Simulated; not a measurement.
# Charge state 0 of Se_O in Al2O3 (R-3c)

How does the lattice of Al2O3 (R-3c) respond to Se_O at charge 0, and which states lie at the filling edge? The model is a cell of 80 host atoms with 1 O taken out and 1 Se put in.

Program: an electronic-structure code. Level of theory: plane-wave PAW DFT, PBEsol; relaxation and single points of a defect supercell. Results are calculated unless marked as measured.

### Step 1. The structure

The cell holds 80 atoms: 32 Al, 47 O and 1 Se. Cell: a = 10.278 Å, b = 10.278 Å, c = 10.278 Å, α = 55.3°, β = 55.3°, γ = 55.3°. It derives from Al2O3 (space group R-3c). Nearest the centre at fractional (0.625, 0.278, 0.472): Se49 at 0.00 Å, Al2 at 1.86 Å, Al41 at 1.86 Å, Al53 at 1.97 Å, Al54 at 1.97 Å, O16 at 2.53 Å, O80 at 2.53 Å, O58 at 2.62 Å.

Known beforehand: the electronic dielectric constant, (3.29, 3.29, 3.26), and the static one, (9.66, 9.66, 11.75), from a response run on this crystal (DFPT, PBEsol) at that run's own cell.

The cell's shortest repeat is 9.5 Å.

### Step 2. Relaxation, PBEsol

Each atom starts 0.05 Å or so off its site in a random direction: a symmetric start keeps its symmetry, and would miss off-centre moves and Jahn–Teller distortions. Forces are taken at one point at (¼, ¼, ¼).

Contents of q0.relax/input.yaml:

```yaml
crystal:
  lattice:
    - [4.77330533, 2.75586912, 8.67524507]
    - [-4.77330533, 2.75586912, 8.67524507]
    - [0.0, -5.51173823, 8.67524507]
  atoms:
    - { symbol: Al, position: [0.3239766, 0.3239766, 0.3239766] }
    - { symbol: Al, position: [0.4260234, 0.4260234, 0.4260234] }
    - { symbol: Al, position: [0.0739766, 0.0739766, 0.0739766] }
    - { symbol: Al, position: [0.1760234, 0.1760234, 0.1760234] }
    - { symbol: O, position: [0.22208415, 0.02791585, 0.375] }
    - { symbol: O, position: [0.47208415, 0.125, 0.27791585] }
    - { symbol: O, position: [0.02791585, 0.375, 0.22208415] }
    - { symbol: O, position: [0.375, 0.22208415, 0.02791585] }
    - { symbol: O, position: [0.125, 0.27791585, 0.47208415] }
    - { symbol: O, position: [0.27791585, 0.47208415, 0.125] }
    - { symbol: Al, position: [0.3239766, 0.3239766, 0.8239766] }
    - { symbol: Al, position: [0.4260234, 0.4260234, 0.9260234] }
    - { symbol: Al, position: [0.0739766, 0.0739766, 0.5739766] }
    - { symbol: Al, position: [0.1760234, 0.1760234, 0.6760234] }
    - { symbol: O, position: [0.22208415, 0.02791585, 0.875] }
    - { symbol: O, position: [0.47208415, 0.125, 0.77791585] }
    - { symbol: O, position: [0.02791585, 0.375, 0.72208415] }
    - { symbol: O, position: [0.375, 0.22208415, 0.52791585] }
    - { symbol: O, position: [0.125, 0.27791585, 0.97208415] }
    - { symbol: O, position: [0.27791585, 0.47208415, 0.625] }
    - { symbol: Al, position: [0.3239766, 0.8239766, 0.3239766] }
    - { symbol: Al, position: [0.4260234, 0.9260234, 0.4260234] }
    - { symbol: Al, position: [0.0739766, 0.5739766, 0.0739766] }
    - { symbol: Al, position: [0.1760234, 0.6760234, 0.1760234] }
    - { symbol: O, position: [0.22208415, 0.52791585, 0.375] }
    - { symbol: O, position: [0.47208415, 0.625, 0.27791585] }
    - { symbol: O, position: [0.02791585, 0.875, 0.22208415] }
    - { symbol: O, position: [0.375, 0.72208415, 0.02791585] }
    - { symbol: O, position: [0.125, 0.77791585, 0.47208415] }
    - { symbol: O, position: [0.27791585, 0.97208415, 0.125] }
    - { symbol: Al, position: [0.3239766, 0.8239766, 0.8239766] }
    - { symbol: Al, position: [0.4260234, 0.9260234, 0.9260234] }
    - { symbol: Al, position: [0.0739766, 0.5739766, 0.5739766] }
    - { symbol: Al, position: [0.1760234, 0.6760234, 0.6760234] }
    - { symbol: O, position: [0.22208415, 0.52791585, 0.875] }
    - { symbol: O, position: [0.47208415, 0.625, 0.77791585] }
    - { symbol: O, position: [0.02791585, 0.875, 0.72208415] }
    - { symbol: O, position: [0.375, 0.72208415, 0.52791585] }
    - { symbol: O, position: [0.125, 0.77791585, 0.97208415] }
    - { symbol: O, position: [0.27791585, 0.97208415, 0.625] }
    - { symbol: Al, position: [0.8239766, 0.3239766, 0.3239766] }
    - { symbol: Al, position: [0.9260234, 0.4260234, 0.4260234] }
    - { symbol: Al, position: [0.5739766, 0.0739766, 0.0739766] }
    - { symbol: Al, position: [0.6760234, 0.1760234, 0.1760234] }
    - { symbol: O, position: [0.72208415, 0.02791585, 0.375] }
    - { symbol: O, position: [0.97208415, 0.125, 0.27791585] }
    - { symbol: O, position: [0.52791585, 0.375, 0.22208415] }
    - { symbol: O, position: [0.875, 0.22208415, 0.02791585] }
    - { symbol: Se, position: [0.625, 0.27791585, 0.47208415] }
    - { symbol: O, position: [0.77791585, 0.47208415, 0.125] }
    - { symbol: Al, position: [0.8239766, 0.3239766, 0.8239766] }
    - { symbol: Al, position: [0.9260234, 0.4260234, 0.9260234] }
    - { symbol: Al, position: [0.5739766, 0.0739766, 0.5739766] }
    - { symbol: Al, position: [0.6760234, 0.1760234, 0.6760234] }
    - { symbol: O, position: [0.72208415, 0.02791585, 0.875] }
    - { symbol: O, position: [0.97208415, 0.125, 0.77791585] }
    - { symbol: O, position: [0.52791585, 0.375, 0.72208415] }
    - { symbol: O, position: [0.875, 0.22208415, 0.52791585] }
    - { symbol: O, position: [0.625, 0.27791585, 0.97208415] }
    - { symbol: O, position: [0.77791585, 0.47208415, 0.625] }
    - { symbol: Al, position: [0.8239766, 0.8239766, 0.3239766] }
    - { symbol: Al, position: [0.9260234, 0.9260234, 0.4260234] }
    - { symbol: Al, position: [0.5739766, 0.5739766, 0.0739766] }
    - { symbol: Al, position: [0.6760234, 0.6760234, 0.1760234] }
    - { symbol: O, position: [0.72208415, 0.52791585, 0.375] }
    - { symbol: O, position: [0.97208415, 0.625, 0.27791585] }
    - { symbol: O, position: [0.52791585, 0.875, 0.22208415] }
    - { symbol: O, position: [0.875, 0.72208415, 0.02791585] }
    - { symbol: O, position: [0.625, 0.77791585, 0.47208415] }
    - { symbol: O, position: [0.77791585, 0.97208415, 0.125] }
    - { symbol: Al, position: [0.8239766, 0.8239766, 0.8239766] }
    - { symbol: Al, position: [0.9260234, 0.9260234, 0.9260234] }
    - { symbol: Al, position: [0.5739766, 0.5739766, 0.5739766] }
    - { symbol: Al, position: [0.6760234, 0.6760234, 0.6760234] }
    - { symbol: O, position: [0.72208415, 0.52791585, 0.875] }
    - { symbol: O, position: [0.97208415, 0.625, 0.77791585] }
    - { symbol: O, position: [0.52791585, 0.875, 0.72208415] }
    - { symbol: O, position: [0.875, 0.72208415, 0.52791585] }
    - { symbol: O, position: [0.625, 0.77791585, 0.97208415] }
    - { symbol: O, position: [0.77791585, 0.97208415, 0.625] }
  host:
    repeats: [2, 2, 2]
    atoms:
      - { symbol: Al, position: [0.6479532, 0.6479532, 0.6479532] }
      - { symbol: Al, position: [0.8520468, 0.8520468, 0.8520468] }
      # ... 8 more atoms of the perfect host
basis:
  ecutwfc: 420
  xc_grid: 2
hamiltonian:
  xc: pbesol
  pseudopotentials: { kind: paw, paw: { folder: soft_1 }, xc_functional: pbe }
kpoints:
  mp_grid: { grid: [1, 1, 1], shift: [0.25, 0.25, 0.25] }
scf:
  occupations: { method: fixed }
  max_iter: 60
output:
  forces: true
  charged_corrections:
    epsilon: [3.29, 3.29, 3.26]
    static_epsilon: [9.66, 9.66, 11.75]
    defect_position: [0.625, 0.277916, 0.472084]
relax:
  f_tol: 0.02
  max_steps: 80
  random_displacement: { amplitude: 0.05, seed: 6897 }
checkpoint:
  write: "../q0.relax.run"
  compress: false
  write_wavefunctions: true
  write_every: 100000
```

Run with:

```bash
$ dft run input.yaml --threads 4 --pin off --max-ram 7536MiB --backend cpu --events-out ev --progress --plain --runs-dir out
```

Numbers of over 12 decimals in the logs are rounded to 6 here.

What it wrote:

```text
[... repeated set-up lines and file paths are left out, and long positions are rounded to six places ...]
Engine: dft, aarch64-unknown-linux-gnu
Pseudopotentials: kind: paw
Pseudopotential: Al, paw, valence charge 3, recommended cutoff 420 eV (normal), soft_1/Al.paw
Pseudopotential: O, paw, valence charge 6, recommended cutoff 420 eV (normal), soft_1/O.paw
Pseudopotential: Se, paw, valence charge 16, recommended cutoff 420 eV (normal), soft_1/Se.paw
Functional definition: PBEsol
  exchange = pbesol_x
  correlation = pbesol_c
Crystal: 80 atoms, lattice volume = 684.717 Å³
Basis set: ecut = 420 eV, 13355 PW (Γ), exchange–correlation on 144×144×144 points (8 copies of the dense FFT grid, shifted against one another)
Bands: 277, of which v1, the nominal top of the filled ones, is band 197 counted from 1 (196 counted from 0)
Symmetry: 1 space group operations
k-points: 1
Non-local potential: Al, projectors of the file, l = 0: 2, l = 1: 2, l = 2: 1
Non-local potential: O, projectors of the file, l = 0: 2, l = 1: 2, l = 2: 1
Non-local potential: Se, projectors of the file, l = 0: 2, l = 1: 2, l = 2: 3, l = 3: 1
PAW form: soft (Blöchl's): semilocal exchange-correlation on the pseudo side does not see the compensation charge
PAW frozen core: Al, regenerated for the run's functional, and the local potential with it (the file was generated under x = pbe(κ = 0.804, μ = 0.219515), c = pbe(β = 0.066725))
PAW frozen core: O, regenerated for the run's functional, and the local potential with it (the file was generated under x = pbe(κ = 0.804, μ = 0.219515), c = pbe(β = 0.066725))
PAW frozen core: Se, regenerated for the run's functional, and the local potential with it (the file was generated under x = pbe(κ = 0.804, μ = 0.219515), c = pbe(β = 0.066725))
PAW one-centre angular grid: Al, 110 points (default); XC on 64 Gauss nodes
PAW one-centre angular grid: O, 110 points (default); XC on 64 Gauss nodes
PAW one-centre angular grid: Se, 590 points (default); XC on 64 Gauss nodes
Initial density: superposition of atomic densities (chi_scale 0.1, normalization cell, long waves kept (reshape's long-wave potential 0.50 eV rms))
Initial wavefunctions: pseudopotential atomic-orbital guess
Functional: x = pbesol(κ = 0.804, μ = 0.123457), c = pbesol(β = 0.046)
SCF iter   1: F=—  HF=-48708.617633 eV  |F-HF|=—  |Δ(HF+E_count)|=         —  Δρ=1.15e-1  dr2=9.42e1  ethr=3.10e-3  ⟨swp⟩=5.0  Hψ=901  notcnv=0  defer=77
preconditioner: auto → Resta (q_TF=auto, 2.488 Å⁻¹)  ε∞=3.3  [insulator: Δε(μ)=6.718 eV  Ē_g=18.142 eV  n_scr=174 (ndim 8)  ℏωp=27.8 eV  f_vac=0.000  ε∞_Penn≈3.3]
SCF iter   2: F=—  HF=-48682.721396 eV  |F-HF|=—  |Δ(HF+E_count)|=    2.59e1  Δρ=4.21e-2  dr2=9.72e0  ethr=3.10e-3  ⟨swp⟩=5.0  Hψ=499  notcnv=0  defer=75
SCF iter   3: F=—  HF=-48680.099013 eV  |F-HF|=—  |Δ(HF+E_count)|=    2.62e0  Δρ=1.92e-2  dr2=1.97e0  ethr=2.47e-3  ⟨swp⟩=3.0  Hψ=362  notcnv=0  defer=76
SCF iter   4: F=—  HF=-48679.650367 eV  |F-HF|=—  |Δ(HF+E_count)|=   4.49e-1  Δρ=2.49e-3  dr2=2.86e-2  ethr=5.00e-4  ⟨swp⟩=2.0  Hψ=488  notcnv=0  defer=78
SCF iter   5: F=—  HF=-48679.659087 eV  |F-HF|=—  |Δ(HF+E_count)|=   8.72e-3  Δρ=1.33e-3  dr2=8.65e-3  ethr=7.27e-6  ⟨swp⟩=3.0  Hψ=404  notcnv=0  defer=78
SCF iter   6: F=—  HF=-48679.656732 eV  |F-HF|=—  |Δ(HF+E_count)|=   2.36e-3  Δρ=2.53e-4  dr2=3.66e-4  ethr=2.19e-6  ⟨swp⟩=2.0  Hψ=476  notcnv=0  defer=78
SCF iter   7: F=—  HF=-48679.656879 eV  |F-HF|=—  |Δ(HF+E_count)|=   1.47e-4  Δρ=8.46e-5  dr2=4.46e-5  ethr=9.28e-8  ⟨swp⟩=2.0  Hψ=400  notcnv=0  defer=78
SCF iter   8: F=-48679.656887 eV  HF=-48679.656894 eV  |F-HF|=6.81e-6  |Δ(HF+E_count)|=   1.45e-5  Δρ=4.32e-5  dr2=9.81e-6  ethr=2.54e-9  ⟨swp⟩=4.0  Hψ=872  notcnv=0
SCF 1 converged in 8 iterations: F = -48679.656887 eV  dr2 = 9.81e-6
  greatest PAW one-centre occupation: 1.000 electrons in one spin orbital (limit 2), on the Se atom at site 48 (counted from 0), in its partial waves of l = 2
relax step   1: F+E_penalty+E_count = -48679.65688692 eV  Δ(F+E_penalty+E_count) = +0.000e0 eV  max|allowed force component| = 1.062e1 eV/Å  Δτ_max = 0.0000 Å  (8 SCF iters, dr2 threshold 1.00e-5 eV, accepted)
[... the SCF cycles and remarks between the steps are left out from here to the last step ...]
relax step   2: F+E_penalty+E_count = -48685.27614211 eV  Δ(F+E_penalty+E_count) = -5.619e0 eV  max|allowed force component| = 3.932e0 eV/Å  Δτ_max = 0.1948 Å  (6 SCF iters, dr2 threshold 1.00e-4 eV, accepted)
relax step   3: F+E_penalty+E_count = -48687.63534813 eV  Δ(F+E_penalty+E_count) = -2.359e0 eV  max|allowed force component| = 4.976e-1 eV/Å  Δτ_max = 0.2000 Å  (6 SCF iters, dr2 threshold 1.00e-4 eV, accepted)
relax step   4: F+E_penalty+E_count = -48687.72338399 eV  Δ(F+E_penalty+E_count) = -8.804e-2 eV  max|allowed force component| = 1.477e-1 eV/Å  Δτ_max = 0.0470 Å  (5 SCF iters, dr2 threshold 1.55e-5 eV, accepted)
relax step   5: F+E_penalty+E_count = -48687.72674861 eV  Δ(F+E_penalty+E_count) = -3.365e-3 eV  max|allowed force component| = 1.479e-2 eV/Å  Δτ_max = 0.0063 Å  (5 SCF iters, dr2 threshold 1.36e-6 eV, accepted)
iter 1 solved again at ethr=4.48e-11 eV; its pass at ethr=3.10e-3 eV (dr2=1.77e-7 eV) is discarded
SCF iter   1: F=—  HF=-48687.726737 eV  |F-HF|=—  |Δ(HF+E_count)|=         —  Δρ=5.57e-6  dr2=1.76e-7  ethr=4.48e-11  ⟨swp⟩=1.0  Hψ=629  notcnv=0  defer=76
SCF iter   2: F=-48687.726749 eV  HF=-48687.726749 eV  |F-HF|=7.88e-9  |Δ(HF+E_count)|=   1.12e-5  Δρ=2.42e-6  dr2=4.18e-8  ethr=2.54e-11  ⟨swp⟩=2.0  Hψ=827  notcnv=0
SCF 6 converged in 2 iterations: F = -48687.726749 eV  dr2 = 4.18e-8
relax step   6: F+E_penalty+E_count = -48687.72674867 eV  Δ(F+E_penalty+E_count) = -5.512e-8 eV  max|allowed force component| = 1.480e-2 eV/Å  Δτ_max = 0.0000 Å  (2 SCF iters, accepted)
NSCF: frozen V_eff on 1 k-points
the band table was solved once a step of the walk had ended and its energy, with any forces and stress, was formed, with the checks that follow a solve (1399 applications of the Hamiltonian). They found nothing against the state; [...]
SCF converged after 2 iterations
Free energy (F): -48687.726749 eV
Harris-Foulkes:  -48687.726749 eV  (|F-HF|=7.88e-9)
Internal energy: -48687.726749 eV  (E = F + TS)
E sigma→0 (E₀):  -48687.726749 eV
Fermi energy:    9.450740 eV
--- Per-component energies (eV) ---
  E_band       = 213.170105
  E_kinetic    = 9066.323395
  E_local      = -17942.050929  (includes V_loc(G=0)·N_el)
  E_nonlocal   = 2425.990020
  E_hartree    = 7231.318233
  E_xc         = -4704.932778
  E_vxc        = -5428.047058  (∫ρ·V_xc dr)
  E_paw        = -24110.094017  (= ΣΔE_a)
  E_vpaw       = -2371.719385  (= ΣTr[D̂ρ^β])
  E_aug_tail   = 0.036910  (compensation charges beyond the density's cutoff)
  E_ewald      = -20657.597018
  E_core_change = 3.279434  (= ΣΔE_core)
  E_smearing   = -0.000000  (= −TS)
  E_closure    = -0.000000  (closes the sum)
  Σ components = -48687.726749   (vs F -48687.726749, Δ=0.00e0)
--- Forces (eV/Å), atoms counted from 1 ---
  atom   1  Al     0.00253684    -0.00075791    -0.00212250
  atom   2  Al    -0.00274512     0.00443575    -0.00094738
  [... 13 atoms left out ...]
  atom  16  O      0.00404313     0.00335365     0.00422038
  [... 1 atom left out ...]
  atom  18  O     -0.00204654     0.00191811     0.00295404
  [... 22 atoms left out ...]
  atom  41  Al    -0.00261667     0.00438981     0.00031069
  [... 3 atoms left out ...]
  atom  45  O     -0.00793885    -0.00266349     0.00986052
  [... 3 atoms left out ...]
  atom  49  Se    -0.00683421     0.01421411     0.00055641
  [... 3 atoms left out ...]
  atom  53  Al     0.00876479    -0.01326698    -0.01330631
  atom  54  Al     0.00567253    -0.01403071     0.00737713
  [... 3 atoms left out ...]
  atom  58  O     -0.00135217     0.00401089    -0.00351604
  [... 21 atoms left out ...]
  atom  80  O     -0.00475525     0.00009503    -0.00091347
  max |Σ_I F_I| component: 2.90e-6 eV/Å
--- Band table (eV) ---
  k-point 0: bands = ["-35.8929", "-35.8865", "-35.8381", "-35.8227", [... 269 left out ...] "20.7378", "20.7689", "20.8507", "20.9086"]
--- Relaxed structure (6 steps of the walk, 6 accepted, 0 SCFs on fresh bases) ---
  F+E_penalty+E_count = -48687.72674867 eV   max|allowed force component| = 1.480e-2 eV/Å
  atoms:
    - { symbol: Al, position: [0.322152, 0.320373, 0.323161] }
    - { symbol: Al, position: [0.387123, 0.457955, 0.417745] }
    [... 13 atoms left out ...]
    - { symbol: O, position: [0.468457, 0.119352, 0.785651] }
    [... 1 atom left out ...]
    - { symbol: O, position: [0.364834, 0.222061, 0.528715] }
    [... 22 atoms left out ...]
    - { symbol: Al, position: [0.862752, 0.332773, 0.292480] }
    [... 3 atoms left out ...]
    - { symbol: O, position: [0.720059, 0.021445, 0.377847] }
    [... 3 atoms left out ...]
    - { symbol: Se, position: [0.624935, 0.294578, 0.455950] }
    [... 3 atoms left out ...]
    - { symbol: Al, position: [0.562431, 0.062887, 0.582690] }
    - { symbol: Al, position: [0.687495, 0.167846, 0.687610] }
    [... 3 atoms left out ...]
    - { symbol: O, position: [0.885062, 0.221763, 0.528455] }
    [... 21 atoms left out ...]
    - { symbol: O, position: [0.781376, 0.964836, 0.631161] }
```

It took 53 s on 4 threads of Arm Neoverse V1, shared host; peak memory 1.4 GiB; 3.3 min of CPU time.

Step by step:

```
step  energy less that of the first step (eV)  largest force component (eV/Å)
   1                                   0.0000                         10.6182
   2                                  -5.6193                          3.9318
   3                                  -7.9785                          0.4976
   4                                  -8.0665                          0.1477
   5                                  -8.0699                          0.0148
   6                                  -8.0699                          0.0148
```

The atoms that moved most (Å, from the sites as typed, ahead of the random displacement, the mean shift of all atoms taken out):

```
atom      dx      dy      dz  length
Al41   0.145   0.305   0.136   0.364
 Al2  -0.336   0.027  -0.136   0.364
Al54   0.096  -0.055   0.125   0.167
Al53   0.000  -0.110  -0.125   0.166
Se49  -0.078   0.135   0.000   0.156
 O25  -0.121  -0.048  -0.067   0.147
  O7   0.102   0.081   0.067   0.147
 O65   0.023   0.092   0.086   0.128
```

The largest force component ends at 0.0148 eV/Å, within the tolerance of 0.02 eV/Å. The energy fell by 8.07 eV, counted from the randomly displaced start.

Neighbours of Se49 at the end:

```
atom  distance (Å)
 Al2         2.150
Al41         2.150
Al53         2.245
Al54         2.245
 O16         2.733
 O80         2.733
 O65         2.753
 O47         2.753
 O58         2.760
 O18         2.760
```

(Part 1 of 2 ends here.)

[Logs are printed without paths, hosts, clocks, repeated set-up lines and the standing remarks that a program may print on its own settings, such as how far it seeks lower states.]

[Hosts, paths, dates, database ids (printed as entryN), source tags and the programs' standing remarks are cut or masked in the printed files.]

[A defect's name tells the site on which it was built; relaxed atoms can leave that site.]

[For some hosts the program warned that the k-mesh of the response run may be too coarse for force constants and the static dielectric constant; such warnings are not shown here.]
